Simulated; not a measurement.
**NaNiO2 (C2/m): how robust is the cRPA U?**

What does U in NaNiO2 (C2/m) depend on besides the window?

Main program and level: unnamed code; constrained RPA on LDA, plane waves, PAW.

Most raw output is cut from this account.

### Step 1. The starting structure

It takes space group C2/m (No. 12, monoclinic). The conventional cell has a = 5.330 Å, b = 2.860 Å, c = 5.590 Å, α = 90.00°, β = 110.50°, γ = 90.00°. Na has 6 O at 2.29 to 2.34 Å nearest. Nearest to Ni lie 6 O at 1.95 to 2.17 Å. O has 3 Ni at 1.95 to 2.17 Å and 3 Na at 2.29 to 2.34 Å nearest. Farther neighbours and most contacts between anions are not listed.

Coordinates:

```cif
data_structure
_symmetry_space_group_name_H-M 'C2/m'
_symmetry_Int_Tables_number 12
_cell_length_a 5.3300
_cell_length_b 2.8600
_cell_length_c 5.5900
_cell_angle_alpha 90.000
_cell_angle_beta 110.500
_cell_angle_gamma 90.000
_cell_volume 79.82
loop_
_atom_site_label
_atom_site_type_symbol
_atom_site_symmetry_multiplicity
_atom_site_Wyckoff_symbol
_atom_site_fract_x
_atom_site_fract_y
_atom_site_fract_z
_atom_site_occupancy
Na1 Na 2 d 0.00000 0.50000 0.50000 1
Ni1 Ni 2 a 0.00000 0.00000 0.00000 1
O1 O 4 i 0.72200 0.00000 0.20500 1
```

The cell and positions come from the Crystallography Open Database and are kept as given unless a step says otherwise. The program's search for lower electronic states was switched off, so nothing shows that the state found is the lowest. The default PAW set here is soft_2. Its files were made with PBE.

### Step 2. Base: Ni eg, bands v1 to c1, 8×8×4 mesh, medium accuracy

Constrained RPA screens the interaction with every transition except those inside the target bands, which a later many-body model would treat itself.

File input.yaml:

```yaml
crystal:
  lattice:
    - [-2.03244917, -0.01012377, -2.23968143]
    - [-0.01012377, -2.03244917, -2.23968143]
    - [-2.36130828, -2.36130828, 4.48291717]
  atoms:
    - { symbol: Na, position: [0.5, 0.5, 0.5] }
    - { symbol: Ni, position: [0.0, 0.0, 0.0] }
    - { symbol: O, position: [0.278, 0.278, 0.795] }
    - { symbol: O, position: [0.722, 0.722, 0.205] }
kpoints:
  mp_grid: { grid: [8, 8, 4] }
hamiltonian:
  xc: lda
scf:
  occupations: { method: gaussian, width: 0.08 }
  n_extra_bands: 19
  max_iter: 150
  lower_state_search: "off"
output:
  crpa:
    kmesh: [8, 8, 4]
    target_bands: [v1, c1]
    projections: [{ species: Ni, l: d, shell: 3, orbitals: [dz2, dx2-y2] }]
  local_orbitals:
    kmesh: [8, 8, 4]
    orbitals: [{ species: Ni, l: d, shell: 3, orbitals: [dz2, dx2-y2] }]
    window: { bands: [v1, c1] }
    seedname: lo
```

Command:

```console
dft run input.yaml --threads 8 --pin off --max-ram 14745MiB --backend cpu --events-out ev --progress --plain --runs-dir out
```

Wall time 5.4 min (8 threads of Arm Neoverse V2, shared host); peak memory 0.67 GiB.

This step gave:

```
U                                                 : 2.056 eV
U prime (inter-orbital)                           : 1.299 eV
J                                                 : 0.3134 eV
bare V                                            : 14.29 eV
bare J                                            : 0.6018 eV
stated bound on U                                 : 0.003444 eV
U over bare V                                     : 0.1439
electrons in the window                           : 1.0000
head of the constrained inverse dielectric matrix : 0.1471
least eigenvalue of the projection's overlap      : 0.3871
target functions                                  : 2
bands in the sums                                 : 42
r.m.s. miss of the model bands                    : 0.003647 eV
width of the target bands                         : 1.344 eV
weight of the projected orbitals in the window    : 0.5151
```

On the Ni eg shell, screening brings the on-site interaction from 14.3 eV down to U = 2.06 eV.

### Step 3. Changed: 6×6×2 mesh

Changes to input.yaml since step 2:

```diff
@@ -21,9 +21,4 @@
   crpa:
-    kmesh: [8, 8, 4]
+    kmesh: [6, 6, 2]
     target_bands: [v1, c1]
     projections: [{ species: Ni, l: d, shell: 3, orbitals: [dz2, dx2-y2] }]
-  local_orbitals:
-    kmesh: [8, 8, 4]
-    orbitals: [{ species: Ni, l: d, shell: 3, orbitals: [dz2, dx2-y2] }]
-    window: { bands: [v1, c1] }
-    seedname: lo
```

Elapsed: 35 s, on 8 threads; peak memory 0.52 GiB.

This step gave:

| Quantity | Value |
| --- | --- |
| U | 2.052 eV |
| U prime (inter-orbital) | 1.297 eV |
| J | 0.3120 eV |
| bare V | 14.31 eV |
| bare J | 0.6006 eV |
| stated bound on U | 0.003636 eV |
| U over bare V | 0.1434 |
| electrons in the window | 1.000 |
| head of the constrained inverse dielectric matrix | 0.1442 |
| least eigenvalue of the projection's overlap | 0.3871 |
| target functions | 2 |
| bands in the sums | 42 |
| width of the target bands | 1.344 eV |
| weight of the projected orbitals in the window | 0.5151 |

On the Ni eg shell, screening brings the on-site interaction from 14.3 eV down to U = 2.05 eV.

### Step 4. Changed: 4×4×2 mesh

Changes to input.yaml since step 3:

```diff
@@ -21,3 +21,3 @@
   crpa:
-    kmesh: [6, 6, 2]
+    kmesh: [4, 4, 2]
     target_bands: [v1, c1]
```

The job ended after 11 s (8 threads; peak memory 0.49 GiB).

Numbers from this step:

| Quantity | Value |
| --- | --- |
| U | 2.113 eV |
| U prime (inter-orbital) | 1.356 eV |
| J | 0.3177 eV |
| bare V | 14.47 eV |
| bare J | 0.6052 eV |
| stated bound on U | 0.003904 eV |
| U over bare V | 0.1461 |
| electrons in the window | 1.000 |
| head of the constrained inverse dielectric matrix | 0.1426 |
| least eigenvalue of the projection's overlap | 0.3871 |
| target functions | 2 |
| bands in the sums | 42 |
| width of the target bands | 1.344 eV |
| weight of the projected orbitals in the window | 0.5151 |

On the Ni eg shell, screening brings the on-site interaction from 14.5 eV down to U = 2.11 eV.

### Step 5. Changed: smooth pair densities

Changes to input.yaml since step 4:

```diff
@@ -21,4 +21,5 @@
   crpa:
-    kmesh: [4, 4, 2]
+    kmesh: [8, 8, 4]
     target_bands: [v1, c1]
     projections: [{ species: Ni, l: d, shell: 3, orbitals: [dz2, dx2-y2] }]
+    pair_densities: pseudo
```

Run time: 5.9 min. Hardware: 8 threads; peak memory 0.62 GiB.

This step gave:

```yaml
u: 2.087 eV
u_prime_inter_orbital: 1.284 eV
j: 0.3329 eV
bare_v: 14.29 eV
bare_j: 0.6018 eV
stated_bound_on_u: 0.005088 eV
u_over_bare_v: 0.1461
electrons_in_the_window: 1.0000
head_of_the_constrained_inverse_dielectric_matrix: 0.1475
least_eigenvalue_of_the_projection_s_overlap: 0.3871
target_functions: 2
bands_in_the_sums: 42
width_of_the_target_bands: 1.344 eV
weight_of_the_projected_orbitals_in_the_window: 0.5151
```

On the Ni eg shell, screening brings the on-site interaction from 14.3 eV down to U = 2.09 eV.

### Step 6. Changed: accuracy low

Changes to input.yaml since step 5:

```diff
@@ -24,2 +24,2 @@
     projections: [{ species: Ni, l: d, shell: 3, orbitals: [dz2, dx2-y2] }]
-    pair_densities: pseudo
+    accuracy: low
```

Run time: 3.7 min. Hardware: 8 threads; peak memory 0.64 GiB.

Numbers from this step:

```
U                                                 : 2.062 eV
U prime (inter-orbital)                           : 1.306 eV
J                                                 : 0.3131 eV
bare V                                            : 14.29 eV
bare J                                            : 0.6018 eV
stated bound on U                                 : 0.05083 eV
U over bare V                                     : 0.1443
electrons in the window                           : 1.0000
head of the constrained inverse dielectric matrix : 0.1471
least eigenvalue of the projection's overlap      : 0.3871
target functions                                  : 2
bands in the sums                                 : 42
width of the target bands                         : 1.344 eV
weight of the projected orbitals in the window    : 0.5151
```

On the Ni eg shell, screening brings the on-site interaction from 14.3 eV down to U = 2.06 eV.

### Step 7. Changed: a wide Fermi-Dirac smearing

Changes to input.yaml since step 6:

```diff
@@ -15,3 +15,3 @@
 scf:
-  occupations: { method: gaussian, width: 0.08 }
+  occupations: { method: fermi_dirac, width: 1.0 }
   n_extra_bands: 19
@@ -24,2 +24 @@
     projections: [{ species: Ni, l: d, shell: 3, orbitals: [dz2, dx2-y2] }]
-    accuracy: low
```

Elapsed: 1.9 s, on 8 threads; peak memory 0.5 GiB.

The self-consistent loop converged; the step after it was not made. The program's words: cRPA refused: cRPA: band v10 at k-index 0 must be full below output.crpa.target_bands = [v1, c1] or empty above, but its occupation deviates by 1.21e-3 of a full band (tolerance 1e-3). Include the band in the window or, for the tail of a fermi_dirac temperature, lower scf.occupations.width or leave the width out

The fault put into this input: a wide Fermi-Dirac smearing.

### Step 8. Side by side

Times are wall times on 8 threads of Arm Neoverse V2, shared host, good to a factor of about two.

| run | bare V (eV) | U (eV) | J (eV) | bound on U (eV) | width (eV) | time |
| --- | --- | --- | --- | --- | --- | --- |
| target window | 14.29 | 2.056 | 0.313 | 0.0034 | 1.34 | 5.4 min |
| 6×6×2 mesh | 14.31 | 2.052 | 0.312 | 0.0036 | 1.34 | 35 s |
| 4×4×2 mesh | 14.47 | 2.113 | 0.318 | 0.0039 | 1.34 | 11 s |
| smooth pair densities | 14.29 | 2.087 | 0.333 | 0.0051 | 1.34 | 5.9 min |
| accuracy low | 14.29 | 2.062 | 0.313 | 0.0508 | 1.34 | 3.7 min |

### Step 9. What came out

```json
{
  "target window": "U 2.06 eV, J 0.31 eV",
  "6×6×2 mesh": "U 2.05 eV, J 0.31 eV",
  "4×4×2 mesh": "U 2.11 eV, J 0.32 eV",
  "smooth pair densities": "U 2.09 eV, J 0.33 eV",
  "accuracy low": "U 2.06 eV, J 0.31 eV"
}
```

**Reading.** 6×6×2 mesh moves U by −0.004 eV (within the solver's bounds, for the mean over orbitals) at 0.11 times the time. 4×4×2 mesh moves U by +0.06 eV at 0.034 times the time. Smooth pair densities moves U by +0.03 eV. Accuracy low moves U by +0.01 eV (within the solver's bounds, for the mean over orbitals). The printed bound covers the solver alone, not the mesh, and no denser mesh than the base was run. The parent state is non-magnetic and the interaction static (zero frequency); U depends on the window and the orbitals, so it belongs to this model alone.

[Paths, hosts, dates, memory and timing lines, banners, echoed tables and standing remarks are left out of the program output.]

[Logs are printed without paths, hosts, clocks, repeated set-up lines and the standing remarks that a program may print on its own settings, such as how far it seeks lower states.]

[Runs of the session that timed out or met a known fault of the program may be left out.]

[Hosts, paths, dates, database ids (printed as entryN), source tags and the programs' standing remarks are cut or masked in the printed files.]
